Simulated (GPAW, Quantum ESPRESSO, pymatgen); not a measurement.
# Ta: a ladder of relaxations against experiment

A determination of Ta (doi:10.1016/0036-9748(77)90141-7, 1977; from the Crystallography Open Database) has the symmetry Im-3m by its coordinates and, in the standard setting, a = 3.3026 Å; the temperature isn't stated. Of 1 other database entry left by a screen for date, conditions and known doubts (one for each paper, copies merged, outliers from papers on other subjects dropped), 1 agrees within 0.3 % on the edges; its volume differs by +0.3 %. The database also has entries of this formula in P-42_1m, P-4 and Fm-3m, which weren't examined. The calculations give a static lattice, without the thermal and zero-point expansion that the measured cell holds, so a cell somewhat smaller than measured can be the better one. The base settings aren't converged: a higher cutoff moves the PBE volume by +0.9 %. How near does each level of theory come, and at what cost?

Calculated with Quantum ESPRESSO 7.5; plane-wave DFT, scalar-relativistic, without spin-orbit coupling; levels PBE, PBEsol, LDA, vdW-DF-cx, rVV10 and rev-vdW-DF2, program as each step says.

## 1. The structure

The structure is cubic, space group Im-3m (No. 229). Conventional cell: a = 3.303 Å, b = 3.303 Å, c = 3.303 Å, α = 90.00°, β = 90.00°, γ = 90.00°. Ta has 8 Ta at 2.86 Å nearest.

## 2. PBE, the base run (Quantum ESPRESSO, GBRV 1.5 ultrasoft)

PBE is the base level; it sets the cell against which the other runs are read. The cutoff is 544 eV.

The input, pw.in:

```
&control
  calculation = 'vc-relax'
  pseudo_dir = './'
  outdir = './tmp'
  disk_io = 'none'
  tstress = .true.
  tprnfor = .true.
  forc_conv_thr = 3.89e-04
  etot_conv_thr = 1.0e-4
  nstep = 60
/
&system
  ibrav = 0
  nat = 1
  ntyp = 1
  ecutwfc = 40
  ecutrho = 240
  occupations = 'smearing'
  smearing = 'fd'
  degauss = 0.00367
/
&electrons
  conv_thr = 5.0e-09
  mixing_beta = 0.4
  electron_maxstep = 120
/
&ions
/
&cell
  press_conv_thr = 0.15
/
ATOMIC_SPECIES
  Ta 180.948 ta_pbe_v1.uspp.F.UPF
CELL_PARAMETERS angstrom
  -1.65128000 1.65128000 1.65128000
  1.65128000 -1.65128000 1.65128000
  1.65128000 1.65128000 -1.65128000
ATOMIC_POSITIONS crystal
  Ta 0.00000000 0.00000000 0.00000000
K_POINTS automatic
  14 14 14 0 0 0
```

Started as:

```sh
OMP_NUM_THREADS=1 mpirun -n 4 pw.x -nk 4 -in pw.in > pw.x.log
```

Log:

```text
Program PWSCF v.7.5 starts

     This program is part of the open-source Quantum ESPRESSO suite
     for quantum simulation of materials; please cite
         "P. Giannozzi et al., J. Phys.:Condens. Matter 21 395502 (2009);
         "P. Giannozzi et al., J. Phys.:Condens. Matter 29 465901 (2017);
         "P. Giannozzi et al., J. Chem. Phys. 152 154105 (2020);
          URL
     in publications or presentations arising from this work. More details at

     Parallel version (MPI & OpenMP), running on       4 processor cores
     Number of MPI processes:                 4
     Threads/MPI process:                     1

     MPI processes distributed on     1 nodes
     118334 MiB available memory on the printing compute node when the environment starts

     Current dimensions of program PWSCF are:
     Max number of different atomic species (ntypx) = 10
     Max number of k-points (npk) =  40000
     Max angular momentum in pseudopotentials (lmaxx) =  4
     Message from routine setup:
     using ibrav=0 with symmetry is DISCOURAGED, use correct ibrav instead

     K-points division:     npool     =       4
     Subspace diagonalization in iterative solution of the eigenvalue problem:
     a serial algorithm will be used

     G-vector sticks info
     --------------------
     sticks:   dense  smooth     PW     G-vecs:    dense   smooth      PW
     Sum         531     345    139                 7707     4093    1061

     Using Slab Decomposition

     bravais-lattice index     =            0
     lattice parameter (alat)  =       5.4048  a.u.
     unit-cell volume          =     121.5399 (a.u.)^3
     number of atoms/cell      =            1
     number of atomic types    =            1
     number of electrons       =        13.00
     number of Kohn-Sham states=           11
     kinetic-energy cutoff     =      40.0000  Ry
     charge density cutoff     =     240.0000  Ry
     scf convergence threshold =      5.0E-09
     mixing beta               =       0.4000
     number of iterations used =            8  plain     mixing
     energy convergence thresh.=      1.0E-04
     force convergence thresh. =      3.9E-04
     press convergence thresh. =      1.5E-01
     Exchange-correlation= SLA  PW   PBE  PBE
                           (   1   4   3   4   0   0   0)
     nstep                     =           60

     celldm(1)=   5.404807  celldm(2)=   0.000000  celldm(3)=   0.000000
     celldm(4)=   0.000000  celldm(5)=   0.000000  celldm(6)=   0.000000

     crystal axes: (cart. coord. in units of alat)
               a(1) = (  -0.577350   0.577350   0.577350 )
               a(2) = (   0.577350  -0.577350   0.577350 )
               a(3) = (   0.577350   0.577350  -0.577350 )

     reciprocal axes: (cart. coord. in units 2 pi/alat)
               b(1) = ( -0.000000  0.866025  0.866025 )
               b(2) = (  0.866025 -0.000000  0.866025 )
               b(3) = (  0.866025  0.866025  0.000000 )

     PseudoPot. # 1 for Ta read from file:
     ./ta_pbe_v1.uspp.F.UPF
     Pseudo is Ultrasoft + core correction, Zval = 13.0
     Generated by new atomic code, or converted to UPF format
     Using radial grid of  921 points,  7 beta functions with:
                l(1) =   0
                l(2) =   0
                l(3) =   1
                l(4) =   1
                l(5) =   2
                l(6) =   2
                l(7) =   3
     Q(r) pseudized with  6 coefficients,  rinner =    1.300   1.300   1.300
                                                       1.300   1.300   1.300
                                                       1.300

     atomic species   valence    mass     pseudopotential
     Ta               13.00   180.94800     Ta( 1.00)

     48 Sym. Ops., with inversion, found

   Cartesian axes

     site n.     atom                  positions (alat units)
         1        Ta     tau(   1) = (   0.0000000   0.0000000   0.0000000  )

     number of k points=   104  Fermi-Dirac smearing, width (Ry)=  0.0037
     [... k-point list left out ...]

     Dense  grid:     7707 G-vectors     FFT dimensions: (  27,  27,  27)

     Smooth grid:     4093 G-vectors     FFT dimensions: (  24,  24,  24)

     Estimated max dynamical RAM per process >      22.91 MB

     Estimated total dynamical RAM >      85.98 MB

     Initial potential from superposition of free atoms

     starting charge      12.9989, renormalised to      13.0000

     negative rho (up, down):  9.638E-02 0.000E+00
     Starting wfcs are   13 randomized atomic wfcs

     total cpu time spent up to now is        0.6 secs

     per-process dynamical memory:    16.5 Mb

     Self-consistent Calculation

     iteration #  1     ecut=    40.00 Ry     beta= 0.40
     Davidson diagonalization with overlap
     ethr =  1.00E-02,  avg # of iterations =  2.9

     Threshold (ethr) on eigenvalues was too large:
     Diagonalizing with lowered threshold

     Davidson diagonalization with overlap
     ethr =  1.64E-04,  avg # of iterations =  2.0

     negative rho (up, down):  9.808E-02 0.000E+00

     total cpu time spent up to now is        1.0 secs

     total energy              =    -141.87944311 Ry
     estimated scf accuracy    <       0.02342169 Ry

[...]
bravais-lattice index     =            0
     lattice parameter (alat)  =       5.4048  a.u.
     unit-cell volume          =     122.1225 (a.u.)^3
     number of atoms/cell      =            1
     number of atomic types    =            1
     number of electrons       =        13.00
     number of Kohn-Sham states=           11
     kinetic-energy cutoff     =      40.0000  Ry
     charge density cutoff     =     240.0000  Ry
     scf convergence threshold =      5.0E-11
     mixing beta               =       0.4000
     number of iterations used =            8  plain     mixing
     press convergence thresh. =      1.5E-01
     Exchange-correlation= SLA  PW   PBE  PBE
                           (   1   4   3   4   0   0   0)

     celldm(1)=   5.404807  celldm(2)=   0.000000  celldm(3)=   0.000000
     celldm(4)=   0.000000  celldm(5)=   0.000000  celldm(6)=   0.000000

     crystal axes: (cart. coord. in units of alat)
               a(1) = (  -0.578271   0.578271   0.578271 )
               a(2) = (   0.578271  -0.578271   0.578271 )
               a(3) = (   0.578271   0.578271  -0.578271 )

     reciprocal axes: (cart. coord. in units 2 pi/alat)
               b(1) = (  0.000000  0.864646  0.864646 )
               b(2) = (  0.864646  0.000000  0.864646 )
               b(3) = (  0.864646  0.864646  0.000000 )

     PseudoPot. # 1 for Ta read from file:
     ./ta_pbe_v1.uspp.F.UPF
     Pseudo is Ultrasoft + core correction, Zval = 13.0
     Generated by new atomic code, or converted to UPF format
     Using radial grid of  921 points,  7 beta functions with:
                l(1) =   0
                l(2) =   0
                l(3) =   1
                l(4) =   1
                l(5) =   2
                l(6) =   2
                l(7) =   3
     Q(r) pseudized with  6 coefficients,  rinner =    1.300   1.300   1.300
                                                       1.300   1.300   1.300
                                                       1.300

     atomic species   valence    mass     pseudopotential
     Ta               13.00   180.94800     Ta( 1.00)

     48 Sym. Ops., with inversion, found

   Cartesian axes

     site n.     atom                  positions (alat units)
         1        Ta     tau(   1) = (   0.0000000   0.0000000   0.0000000  )

     number of k points=   104  Fermi-Dirac smearing, width (Ry)=  0.0037
     [... k-point list left out ...]

     Dense  grid:     7707 G-vectors     FFT dimensions: (  27,  27,  27)

     Smooth grid:     4189 G-vectors     FFT dimensions: (  24,  24,  24)

     Estimated max dynamical RAM per process >      22.98 MB

     Estimated total dynamical RAM >      86.27 MB

     Initial potential from superposition of free atoms

     starting charge      12.9989, renormalised to      13.0000

[...]
Starting wfcs are   13 randomized atomic wfcs

[...]
per-process dynamical memory:    28.4 Mb

     Self-consistent Calculation

[...]
total energy              =    -141.87997160 Ry
[...]
iteration #  5     ecut=    40.00 Ry     beta= 0.40
     Davidson diagonalization with overlap
     ethr =  2.57E-08,  avg # of iterations =  1.5

[...]
total cpu time spent up to now is        6.2 secs

     total energy              =    -141.87997162 Ry
     estimated scf accuracy    <       0.00000041 Ry

     iteration #  6     ecut=    40.00 Ry     beta= 0.40
     Davidson diagonalization with overlap
     ethr =  3.18E-09,  avg # of iterations =  2.0

[...]
total cpu time spent up to now is        6.4 secs

     total energy              =    -141.87997174 Ry
     estimated scf accuracy    <       0.00000003 Ry

     iteration #  7     ecut=    40.00 Ry     beta= 0.40
     Davidson diagonalization with overlap
     ethr =  2.65E-10,  avg # of iterations =  1.0

     negative rho (up, down):  1.012E-01 0.000E+00

     total cpu time spent up to now is        6.6 secs

     total energy              =    -141.87997173 Ry
     estimated scf accuracy    <       0.00000001 Ry

     iteration #  8     ecut=    40.00 Ry     beta= 0.40
     Davidson diagonalization with overlap
     ethr =  8.98E-11,  avg # of iterations =  1.9

     negative rho (up, down):  1.012E-01 0.000E+00

     total cpu time spent up to now is        6.8 secs

     total energy              =    -141.87997173 Ry
     estimated scf accuracy    <          9.2E-10 Ry

     iteration #  9     ecut=    40.00 Ry     beta= 0.40
     Davidson diagonalization with overlap
     ethr =  7.05E-12,  avg # of iterations =  2.0

     negative rho (up, down):  1.012E-01 0.000E+00

     total cpu time spent up to now is        7.0 secs

     End of self-consistent calculation
     [... eigenvalues left out ...]
     the Fermi energy is    18.5220 ev

!    total energy              =    -141.87997174 Ry
     estimated scf accuracy    <          3.1E-11 Ry
     smearing contrib. (-TS)   =      -0.00059306 Ry
     internal energy E=F+TS    =    -141.87937868 Ry

     The total energy is F=E-TS. E is the sum of the following terms:
     one-electron contribution =     -15.40581336 Ry
     hartree contribution      =      14.18279689 Ry
     xc contribution           =     -42.26549871 Ry
     ewald contribution        =     -98.39086350 Ry

     convergence has been achieved in   9 iterations

     negative rho (up, down):  1.012E-01 0.000E+00

     Forces acting on atoms (cartesian axes, Ry/au):

     atom    1 type  1   force =     0.00000000    0.00000000    0.00000000

     Total force =     0.000000     Total SCF correction =     0.000000

     Computing stress (Cartesian axis) and pressure

     negative rho (up, down):  1.012E-01 0.000E+00
          total   stress  (Ry/bohr**3)                   (kbar)     P=        0.12
   0.00000084   0.00000000   0.00000000            0.12        0.00        0.00
   0.00000000   0.00000084   0.00000000            0.00        0.12        0.00
   0.00000000   0.00000000   0.00000084            0.00        0.00        0.12

     Message from routine punch:
     Nothing written, as per user request (disk_io='none')

     [... timings left out ...]
=------------------------------------------------------------------------------=
   JOB DONE.
=------------------------------------------------------------------------------=
```

It took 7.8 s on 4 MPI ranks of Arm Neoverse V2, shared host; peak memory 0.23 GiB; 31 s of CPU time.

The steps of the relaxation:

```
step  energy less that of the first step (eV)  largest force (eV/Å)  volume (Å³)
   1                                   0.0000                0.0000        18.01
   2                                  -0.0003                0.0000        18.10
   3                                  -0.0003                0.0000        18.10
   4                                  -0.0012                0.0000        18.10
```

```
conventional cell, symmetrised  before  after  change
                         a (Å)   3.303  3.308  +0.2 %
                         b (Å)   3.303  3.308  +0.2 %
                         c (Å)   3.303  3.308  +0.2 %
              volume (Å³/atom)   18.01  18.10  +0.5 %
```

The relaxed structure:

```xyz
1
Lattice="-1.6539 1.6539 1.6539 1.6539 -1.6539 1.6539 1.6539 1.6539 -1.6539" Properties=species:S:1:pos:R:3 pbc="T T T"
Ta    0.0000    0.0000    0.0000
```

Quantum ESPRESSO ends a cell relaxation with one calculation on a basis chosen anew, whose energy isn't comparable with those of the walk. The program keeps the symmetry of the start, so no distortion to lower symmetry was tested.

Conventional cell: a = 3.3078 Å (+0.16 %); volume 18.097 Å³ an atom.

PBE: volume error +0.5 %.

## 3. PBEsol

PBEsol was built with lattice constants of solids in mind.

pw.in, as its differences from that of step 2:

```diff
@@ -32,3 +32,3 @@
 ATOMIC_SPECIES
-  Ta 180.948 ta_pbe_v1.uspp.F.UPF
+  Ta 180.948 ta_pbesol_v1.uspp.F.UPF
 CELL_PARAMETERS angstrom
```

Log:

```text
[banner, memory and clock lines left out]
Program PWSCF v.7.5 starts

          URL

     Message from routine setup:
     using ibrav=0 with symmetry is DISCOURAGED, use correct ibrav instead

     G-vector sticks info

     bravais-lattice index     =            0
     lattice parameter (alat)  =       5.4048  a.u.
     unit-cell volume          =     121.5399 (a.u.)^3
     number of atoms/cell      =            1
[...]
Computing stress (Cartesian axis) and pressure

     negative rho (up, down):  1.007E-01 0.000E+00
          total   stress  (Ry/bohr**3)                   (kbar)     P=       -1.18
[...]
0.00000000  -0.00000804   0.00000000            0.00       -1.18        0.00
   0.00000000   0.00000000  -0.00000804            0.00        0.00       -1.18

     Message from routine punch:
     Nothing written, as per user request (disk_io='none')

     [... timings left out ...]
[key lines of the parts left out:]
!    total energy              =    -141.75149061 Ry
the Fermi energy is    19.0199 ev
convergence has been achieved in   9 iterations
```

It took 8.6 s on 4 MPI ranks; peak memory 0.23 GiB; 34 s of CPU time.

Conventional cell: a = 3.2725 Å (-0.91 %); volume 17.523 Å³ an atom.

PBEsol: volume error -2.7 %, against +0.5 % for PBE; the edges move by 1.07 % at most.

## 4. LDA

LDA binds too strongly as a rule, so it should give a small cell.

pw.in, as its differences from that of step 3:

```diff
@@ -32,3 +32,3 @@
 ATOMIC_SPECIES
-  Ta 180.948 ta_pbesol_v1.uspp.F.UPF
+  Ta 180.948 ta_lda_v1.uspp.F.UPF
 CELL_PARAMETERS angstrom
```

Log:

```text
[banner, memory and clock lines left out]
Program PWSCF v.7.5 starts

          URL

     Message from routine setup:
     using ibrav=0 with symmetry is DISCOURAGED, use correct ibrav instead

     G-vector sticks info

     bravais-lattice index     =            0
     lattice parameter (alat)  =       5.4048  a.u.
     unit-cell volume          =     121.5399 (a.u.)^3
     number of atoms/cell      =            1
[...]
Computing stress (Cartesian axis) and pressure

     negative rho (up, down):  9.954E-02 0.000E+00
          total   stress  (Ry/bohr**3)                   (kbar)     P=       -2.48
[...]
-0.00000000  -0.00001686  -0.00000000           -0.00       -2.48       -0.00
  -0.00000000  -0.00000000  -0.00001686           -0.00       -0.00       -2.48

     Message from routine punch:
     Nothing written, as per user request (disk_io='none')

     [... timings left out ...]
[key lines of the parts left out:]
!    total energy              =    -141.91950801 Ry
the Fermi energy is    19.3569 ev
convergence has been achieved in   9 iterations
```

Run time: 8.8 s. Hardware: 4 MPI ranks; peak memory 0.23 GiB; 35 s of CPU time.

Conventional cell: a = 3.2468 Å (-1.69 %); volume 17.113 Å³ an atom.

LDA: volume error -5.0 %, against +0.5 % for PBE; the edges move by 1.85 % at most.

## 5. vdW-DF-cx

vdW-DF-cx is a nonlocal functional that holds dispersion in the density itself; it runs on the PBE potentials.

pw.in, as its differences from that of step 4:

```diff
@@ -20,2 +20,3 @@
   degauss = 0.00367
+  input_dft = 'vdw-df-cx'
 /
@@ -32,3 +33,3 @@
 ATOMIC_SPECIES
-  Ta 180.948 ta_lda_v1.uspp.F.UPF
+  Ta 180.948 ta_pbe_v1.uspp.F.UPF
 CELL_PARAMETERS angstrom
```

Log:

```text
[banner, memory and clock lines left out]
Program PWSCF v.7.5 starts

          URL

     IMPORTANT: XC functional enforced from input :
     Exchange-correlation= VDW-DF-CX
                           (   1   4  27   0   1   0   0)
     Any further DFT definition will be discarded
     Please, verify this is what you really want

     Message from routine setup:
     using ibrav=0 with symmetry is DISCOURAGED, use correct ibrav instead

[...]
-0.00000000  -0.00000000  -0.00000795           -0.00       -0.00       -1.17

     Message from routine punch:
     Nothing written, as per user request (disk_io='none')

     [... timings left out ...]
Note: The following floating-point exceptions are signalling: IEEE_UNDERFLOW_FLAG
Note: The following floating-point exceptions are signalling: IEEE_UNDERFLOW_FLAG
Note: The following floating-point exceptions are signalling: IEEE_UNDERFLOW_FLAG
Note: The following floating-point exceptions are signalling: IEEE_UNDERFLOW_FLAG
[key lines of the parts left out:]
!    total energy              =    -141.73463569 Ry
the Fermi energy is    19.0185 ev
convergence has been achieved in   9 iterations
```

The job ended after 23 s (4 MPI ranks; peak memory 0.27 GiB; 92 s of CPU time).

Conventional cell: a = 3.2736 Å (-0.88 %); volume 17.540 Å³ an atom.

vdW-DF-cx: volume error -2.6 %, against +0.5 % for PBE; the edges move by 1.04 % at most.

(Continued in part 2 of 2.)

[Logs are printed without paths, hosts, clocks, repeated set-up lines and the standing remarks that a program may print on its own settings, such as how far it seeks lower states.]

[Hosts, paths, dates, database ids (printed as entryN), source tags and the programs' standing remarks are cut or masked in the printed files.]

[Quantum ESPRESSO's closing line is left out.]
